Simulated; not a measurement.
**HfO2: convergence and level of theory in optics**

How far do the settings move the optical read-outs of HfO2?

Calculated with an electronic-structure code; DFT, PBE, plane-wave PAW, default files, scalar-relativistic, independent-particle optical response without local fields.

## Step 1: The starting structure

It takes space group Pca2_1 (No. 29, orthorhombic). Conventional cell: a = 5.219 Å, b = 5.005 Å, c = 5.033 Å, α = 90.00°, β = 90.00°, γ = 90.00°. Nearest to Hf lie 7 O at 2.02 to 2.23 Å. O has 3 Hf at 2.02 to 2.13 Å nearest. O has 4 Hf at 2.11 to 2.23 Å nearest. Farther neighbours and most contacts between anions are not listed.

## Step 2: Spectrum

The spectrum is a sum over vertical transitions between filled and empty bands at the fixed density, so many empty bands are needed.

The input, input.yaml:

```yaml
crystal:
  lattice:
    - [5.21946336, 0.0, 0.0]
    - [0.0, 5.00476369, 0.0]
    - [0.0, 0.0, 5.03268505]
  atoms:
    - { symbol: Hf, position: [0.966994, 0.73252082, 0.74144035] }
    - { symbol: Hf, position: [0.533006, 0.73252082, 0.24144035] }
    - { symbol: Hf, position: [0.466994, 0.26747918, 0.74144035] }
    - { symbol: Hf, position: [0.033006, 0.26747918, 0.24144035] }
    - { symbol: O, position: [0.63212745, 0.9286454, 0.87926726] }
    - { symbol: O, position: [0.86787255, 0.9286454, 0.37926726] }
    - { symbol: O, position: [0.23394852, 0.53988305, 0.49229239] }
    - { symbol: O, position: [0.26605148, 0.53988305, 0.99229239] }
    - { symbol: O, position: [0.76605148, 0.46011695, 0.99229239] }
    - { symbol: O, position: [0.73394852, 0.46011695, 0.49229239] }
    - { symbol: O, position: [0.13212745, 0.0713546, 0.87926726] }
    - { symbol: O, position: [0.36787255, 0.0713546, 0.37926726] }
kpoints:
  mp_grid: { grid: [5, 5, 5] }
scf:
  occupations: { method: fixed }
hamiltonian:
  xc: pbe
  pseudopotentials: { kind: paw }
output:
  optics:
    e_range: [0, 14]
    de: 0.05
    sigma: 0.1
    nscf_kmesh: { grid: [4, 4, 4] }
    bands: { spectra_wanted_up_to: 14 }
```

Command:

```
$ dft run input.yaml --threads 4 --pin off --max-ram 8192MiB --backend cpu --events-out ev --progress --plain --runs-dir out
```

Numbers of over 12 decimals in the logs are rounded to 6 here.

What it wrote:

```text
[...]
Crystal: 12 atoms, lattice volume = 131.465 Å³
Basis set: ecut = 420 eV, 2577 PW (Γ)
Bands: 92, of which v1, the nominal top of the filled ones, is band 76 counted from 1 (75 counted from 0)
[...]
Space group: Pca21 (ITA 29), of the structure as read, at distance tolerance 5.1e-5 Å
k-points: 27 of 125 (time reversal used)
[...]
preconditioner: auto → Resta (q_TF=auto, 2.795 Å⁻¹)  ε∞=5.5  [insulator: Δε(μ)=4.536 eV  Ē_g=18.277 eV  n_scr=52 (ndim 8)  ℏωp=38.9 eV  f_vac=0.038  ε∞_Penn≈5.5]
[...]
SCF 1 converged in 11 iterations: F = -67446.244942 eV  dr2 = 5.23e-12
[...]
SCF converged after 11 iterations
Free energy (F): -67446.244942 eV
[...]
Fermi energy:    15.239693 eV
[...]
(head of the table of spectra)
# eps_inf(xx yy zz) = 5.144335 5.409635 5.166044
# eps_inf_bands = all
# eps_inf_summed_bands(xx yy zz) = 4.959809 5.227312 4.981385
# eps_inf_completed(xx yy zz) = 5.144335 5.409635 5.166044
# k_sum = mesh_cells
# eps2_relative_error = 0.0013
# eps_inf_relative_error = 0.0040
# f_sum_n_eff(xx yy zz) = 67.191698 67.436532 67.209116 of n_electrons = 152.000000
# f_sum_n_eff_momentum_only(xx yy zz) = 60.668518 60.779527 60.731152
# n_bands = 125
# n_bands_set_by = photon_energy
# valid_up_to_ev = 23.535390
# evaluated_top_ev = 85.650000
# all_electron_strengths = true
# band_completion = completed
# lanczos_steps = 9
# wanted_up_to_ev = 14.000000
# change_inside_cells = 0.0012 (estimated)
```

The job ended after 94 s (4 threads of Intel Xeon Platinum 8375C at 2.90GHz (Ice Lake), shared host; peak memory 2.8 GiB).

Read-outs, printed or worked out from the files:

```
electronic dielectric constant ε∞, mean over x, y and z (by symmetry where fewer were run) : 5.240
absorption onset, first axis (α over 10⁴ cm⁻¹, or the direct gap if that lies higher)      : 4.844 eV
main peak of Im epsilon, first axis                                                        : 9.355 eV
least direct gap on the mesh                                                               : 4.682 eV
bands summed                                                                               : 125
spectra valid up to                                                                        : 23.54 eV
program's estimate of the k-sum error in Im epsilon                                        : 0.13 %
electrons in the f-sum                                                                     : 67.19
```

The Im ε has structure finer than the step of the table below, so its rows give means over 0.5 eV, whole bins alone (the curve runs from 0 to 14 eV). Peaks (eV: height): E ∥ x 6.70: 6.39, 7.65: 6.72, 9.35: 8.75; E ∥ y 5.75: 6.71, 7.60: 9.05, 9.25: 6.98, 10.20: 7.18; E ∥ z 7.60: 7.96, 8.35: 7.34, 10.20: 8.11.

Im ε against photon energy; means over each step:

```tsv
photon energy (eV)	E ∥ x	E ∥ y	E ∥ z
4.0	0	0	0
4.5	0.00318	0.0379	0.00280
5.0	0.710	1.34	0.785
5.5	3.65	4.68	3.27
6.0	4.13	5.42	3.79
6.5	5.55	6.45	5.68
7.0	5.54	6.56	6.15
7.5	6.40	8.20	7.11
8.0	6.06	7.51	6.57
8.5	6.00	6.25	6.36
9.0	7.33	6.73	6.76
9.5	8.29	6.11	7.53
10.0	7.06	6.45	7.99
10.5	6.68	6.47	7.46
11.0	5.53	5.11	5.60
11.5	4.00	4.07	4.54
12.0	3.41	3.75	2.98
12.5	2.56	2.76	2.21
13.0	1.98	1.91	1.66
13.5	1.59	1.41	1.23
```

## Step 3: Functional LDA

Another local or semilocal functional on the same cell shows how much of the result is the choice of functional.

This step: DFT, LDA, plane-wave PAW, default files, scalar-relativistic, independent-particle optical response without local fields.

Edit input.yaml of step 2 so:

```diff
@@ -23,3 +23,3 @@
 hamiltonian:
-  xc: pbe
+  xc: lda
   pseudopotentials: { kind: paw }
```

What it wrote:

```text
[...]
Crystal: 12 atoms, lattice volume = 131.465 Å³
Basis set: ecut = 420 eV, 2577 PW (Γ)
Bands: 92, of which v1, the nominal top of the filled ones, is band 76 counted from 1 (75 counted from 0)
[...]
k-points: 27 of 125 (time reversal used)
[...]
SCF 1 converged in 12 iterations: F = -66372.432576 eV  dr2 = 2.49e-12
[...]
SCF converged after 12 iterations
Free energy (F): -66372.432576 eV
[...]
Fermi energy:    14.837847 eV
[...]
(head of the table of spectra)
# eps_inf(xx yy zz) = 5.317570 5.605267 5.342657
# eps_inf_bands = all
# eps_inf_summed_bands(xx yy zz) = 5.133056 5.422858 5.157874
# eps_inf_completed(xx yy zz) = 5.317570 5.605267 5.342657
# k_sum = mesh_cells
# eps2_relative_error = 0.0014
# eps_inf_relative_error = 0.0040
# f_sum_n_eff(xx yy zz) = 67.295494 67.528056 67.296985 of n_electrons = 152.000000
# f_sum_n_eff_momentum_only(xx yy zz) = 61.002403 61.103859 61.053005
# n_bands = 125
# n_bands_set_by = photon_energy
# valid_up_to_ev = 23.322607
# evaluated_top_ev = 85.350000
# all_electron_strengths = true
# band_completion = completed
# lanczos_steps = 9
# wanted_up_to_ev = 14.000000
# change_inside_cells = 0.0012 (estimated)
```

Run time: 96 s. Hardware: 4 threads; peak memory 2.9 GiB.

Read-outs, printed or worked out from the files:

```
electronic dielectric constant ε∞, mean over x, y and z (by symmetry where fewer were run) : 5.422
absorption onset, first axis (α over 10⁴ cm⁻¹, or the direct gap if that lies higher)      : 4.665 eV
main peak of Im epsilon, first axis                                                        : 9.247 eV
least direct gap on the mesh                                                               : 4.504 eV
spectra valid up to                                                                        : 23.32 eV
program's estimate of the k-sum error in Im epsilon                                        : 0.14 %
electrons in the f-sum                                                                     : 67.30
```

The runs together, line E ∥ x. The Im ε, E ∥ x by photon energy; read off at these points:

```tsv
photon energy (eV)	base run	functional LDA
4.00	0	0
4.50	1.8e-5	0.00773
5.00	0.485	1.64
5.50	4.26	4.75
5.60	4.76	4.32
6.00	4.09	4.35
6.50	5.58	6.56
6.70	6.39	6.07
7.00	5.23	5.43
7.50	6.38	6.85
7.65	6.72	6.74
8.00	6.18	5.39
8.50	5.75	5.81
9.00	7.15	7.41
9.25	8.37	8.74
9.35	8.75	8.55
9.50	8.46	8.31
10.00	6.85	7.22
10.50	6.69	6.65
11.00	5.54	5.25
11.50	3.84	3.84
12.00	3.36	3.36
12.50	2.57	2.65
13.00	1.94	1.86
13.50	1.48	1.87
14.00	1.68	1.69
```

ε∞ goes from 5.24 to 5.42, the least direct gap goes from 4.68 to 4.50 eV, the onset goes from 4.84 to 4.66 eV and the main peak goes from 9.35 to 9.25 eV, at about the same cost.

## Step 4: Functional r2SCAN

The geometry of step 2 again, with the functional and the cutoff changed.

One rung up from the GGA: a meta-GGA.

This step: DFT, r2SCAN, plane-wave PAW, default files, scalar-relativistic, independent-particle optical response without local fields.

Edit input.yaml of step 3 so:

```diff
@@ -23,3 +23,3 @@
 hamiltonian:
-  xc: lda
+  xc: r2scan
   pseudopotentials: { kind: paw }
```

Total energies of two functionals don't compare. The cutoff isn't typed and follows the default for these files.

What it wrote:

```text
[...]
Crystal: 12 atoms, lattice volume = 131.465 Å³
Basis set: ecut = 500 eV, 3319 PW (Γ), exchange–correlation on 160×160×160 points (64 copies of the dense FFT grid, shifted against one another)
Bands: 92, of which v1, the nominal top of the filled ones, is band 76 counted from 1 (75 counted from 0)
[...]
k-points: 27 of 125 (time reversal used)
[...]
SCF 1 converged in 12 iterations: F = -67505.464233 eV  dr2 = 1.12e-12
[...]
SCF converged after 12 iterations
Free energy (F): -67505.464233 eV
[...]
Fermi energy:    14.847679 eV
[...]
(head of the table of spectra)
# eps_inf(xx yy zz) = 4.688324 4.915769 4.710128
# eps_inf_bands = all
# eps_inf_summed_bands(xx yy zz) = 4.503855 4.733457 4.525795
# eps_inf_completed(xx yy zz) = 4.688324 4.915769 4.710128
# k_sum = mesh_cells
# eps2_relative_error = 0.0016
# eps_inf_relative_error = 0.0040
# f_sum_n_eff(xx yy zz) = 69.332218 69.589291 69.374880 of n_electrons = 152.000000
# f_sum_n_eff_momentum_only(xx yy zz) = 58.148643 58.259048 58.225407
# n_bands = 125
# n_bands_set_by = photon_energy
# valid_up_to_ev = 24.663969
# evaluated_top_ev = 88.400000
# all_electron_strengths = true
# band_completion = completed
# lanczos_steps = 10
# wanted_up_to_ev = 14.000000
# change_inside_cells = 0.0011 (estimated)
```

It took 2.3 min on 4 threads; peak memory 3.4 GiB.

Numbers from this step:

* electronic dielectric constant ε∞, mean over x, y and z (by symmetry where fewer were run): 4.771
* absorption onset, first axis (α over 10⁴ cm⁻¹, or the direct gap if that lies higher): 5.367 eV
* main peak of Im epsilon, first axis: 9.986 eV
* least direct gap on the mesh: 5.208 eV
* spectra valid up to: 24.66 eV
* program's estimate of the k-sum error in Im epsilon: 0.16 %
* electrons in the f-sum: 69.33

The runs together, line E ∥ x. Table of Im ε, E ∥ x by photon energy; read off at these points:

```tsv
photon energy (eV)	base run	functional r2SCAN
4.500	1.8e-5	0
4.750	0.0318	0
5.000	0.485	0
5.250	1.88	0.0168
5.500	4.26	0.323
5.600	4.76	0.787
5.750	4.20	1.54
6.000	4.09	3.29
6.250	4.27	3.73
6.500	5.58	3.60
6.700	6.39	3.67
6.750	6.33	3.66
7.000	5.23	4.75
7.250	5.78	5.68
7.500	6.38	4.76
7.650	6.72	4.62
7.750	6.61	4.94
8.000	6.18	5.72
8.250	5.74	6.05
8.500	5.75	5.91
8.750	6.71	4.82
9.000	7.15	5.40
9.250	8.37	5.57
9.350	8.75	6.18
9.500	8.46	6.68
9.750	7.42	7.06
10.000	6.85	8.29
10.250	7.13	7.49
10.500	6.69	6.36
10.750	6.24	6.85
11.000	5.54	6.44
11.250	4.70	6.29
11.500	3.84	5.61
11.750	3.85	4.94
12.000	3.36	3.94
12.250	2.89	3.59
12.500	2.57	3.53
12.750	2.30	3.08
13.000	1.94	2.51
13.250	1.70	2.50
13.500	1.48	2.14
13.750	1.75	1.74
14.000	1.68	1.60
```

ε∞ goes from 5.24 to 4.77, the least direct gap goes from 4.68 to 5.21 eV, the onset goes from 4.84 to 5.37 eV and the main peak goes from 9.35 to 9.99 eV, at 1.4 times the base run's time.

## Step 5: Static response with local fields, r2SCAN

Perturbation theory gives the static response with local fields and the functional's kernel, and it needs no empty bands.

This step: DFT, r2SCAN, plane-wave PAW, default files, scalar-relativistic, static field response by perturbation theory with local fields.

Edit input.yaml of step 4 so:

```diff
@@ -25,8 +25,2 @@
   pseudopotentials: { kind: paw }
-output:
-  optics:
-    e_range: [0, 14]
-    de: 0.05
-    sigma: 0.1
-    nscf_kmesh: { grid: [4, 4, 4] }
-    bands: { spectra_wanted_up_to: 14 }
+dielectric: {}
```

What it wrote:

```text
[...]
Crystal: 12 atoms, lattice volume = 131.465 Å³
Basis set: ecut = 500 eV, 3319 PW (Γ), exchange–correlation on 160×160×160 points (64 copies of the dense FFT grid, shifted against one another)
Bands: 92, of which v1, the nominal top of the filled ones, is band 76 counted from 1 (75 counted from 0)
[...]
k-points: 63 of 125 (irreducible under 1 space group operation, time reversal used)
[...]
SCF 1 converged in 11 iterations: F = -67505.464233 eV  dr2 = 7.52e-12
[...]
DFPT response loops at Γ: preconditioner auto → none (the input reference at scf.mixing.eps_inf says where Resta's filter doesn't serve); β = 0.50; Broyden in place of MSR1
[...]
Bands: 77, of which v1, the nominal top of the filled ones, is band 76 counted from 1 (75 counted from 0)
k-points: 27 of 216 (time reversal used)
[...]
SCF 1 converged in 6 iterations: F = -67505.079491 eV  dr2 = 7.22e-9
[...]
SCF converged after 11 iterations
Free energy (F): -67505.464233 eV
[...]
Fermi energy:    14.847678 eV
[...]
ε∞ (high-frequency dielectric tensor):
[...]
solved inside a basis spanned on kpoints, on 6×6×6 k-points, taken by the longest dipole's decay: ε∞ is read to err by 1.8e-2, Z* by 1.5e-1 e (field_mesh: kpoints solves on kpoints); Z* is corrected for what the basis lacks
```

Wall time 4.7 min (4 threads); peak memory 4.8 GiB; 18 min of CPU time.

Read-outs, printed or worked out from the files:

| Quantity | Value |
| --- | --- |
| electronic dielectric constant ε∞, mean over x, y and z (by symmetry where fewer were run) | 4.704 |

ε∞ with local fields:

```
4.63 0.00 0.00
0.00 4.84 0.00
0.00 0.00 4.64
```

Diagonal elements. Born, by row:

```tsv
atom	Z*xx (e)	Z*yy (e)	Z*zz (e)
Hf1	5.167	5.463	5.019
Hf2	5.167	5.463	5.019
Hf3	5.167	5.463	5.019
Hf4	5.167	5.463	5.019
O5	-2.485	-2.943	-2.492
O6	-2.485	-2.943	-2.492
O7	-2.682	-2.52	-2.527
O8	-2.682	-2.52	-2.527
O9	-2.682	-2.52	-2.527
O10	-2.682	-2.52	-2.527
O11	-2.485	-2.943	-2.492
O12	-2.485	-2.943	-2.492
```

The principal values of the ε∞ with local fields are 4.63, 4.64 and 4.84.

## Step 6: Runs side by side

Missteps, static runs and runs along another axis are left out of this table.

Times are for 4 threads of Intel Xeon Platinum 8375C at 2.90GHz (Ice Lake), shared host. Results by setting:

```tsv
no.	run	electronic dielectric constant ε∞, mean over x, y and z (by symmetry where fewer were run)	least direct gap on the mesh (eV)	absorption onset, first axis (α over 10⁴ cm⁻¹, or the direct gap if that lies higher) (eV)	main peak of Im epsilon, first axis (eV)	time	memory (GiB)
1	spectrum	5.240	4.682	4.844	9.355	94 s	2.8
2	functional LDA	5.422	4.504	4.665	9.247	96 s	2.9
3	functional r2SCAN	4.771	5.208	5.367	9.986	2.3 min	3.4
```

## Step 7: What came out

| Item | Value |
| --- | --- |
| electronic dielectric constant ε∞, mean over x, y and z (by symmetry where fewer were run) (independent particles) | 5.24 |
| absorption onset, first axis (α over 10⁴ cm⁻¹, or the direct gap if that lies higher) | 4.84 eV |
| main peak of Im epsilon, first axis | 9.35 eV |
| electronic dielectric constant ε∞, mean over x, y and z (by symmetry where fewer were run) (static response with local fields, r2SCAN) | 4.70 |

In words: ε∞ moves most in “functional r2SCAN” (-9 %) and “functional LDA” (+3 %). The absorption coefficient passes 10⁴ cm⁻¹ at 4.84 eV, in the ultraviolet, so the visible is passed. Across the runs of step 6 the electronic dielectric constant ε∞, mean over x, y and z (by symmetry where fewer were run) runs from 4.77 (functional r2SCAN) to 5.42 (functional LDA). In the base spectrum excitons and phonon-assisted transitions are missing, and so are local fields; PBE gaps are as a rule too small, which pulls the onset down and ε∞ up. In the base run ε includes the program's bounded estimate of what the bands above those summed add. Spin-orbit coupling is left out although heavy atoms are present.

[Logs are printed without paths, hosts, clocks, repeated set-up lines and the standing remarks that a program may print on its own settings, such as how far it seeks lower states.]

[Hosts, paths, dates, database ids (printed as entryN), source tags and the programs' standing remarks are cut or masked in the printed files.]
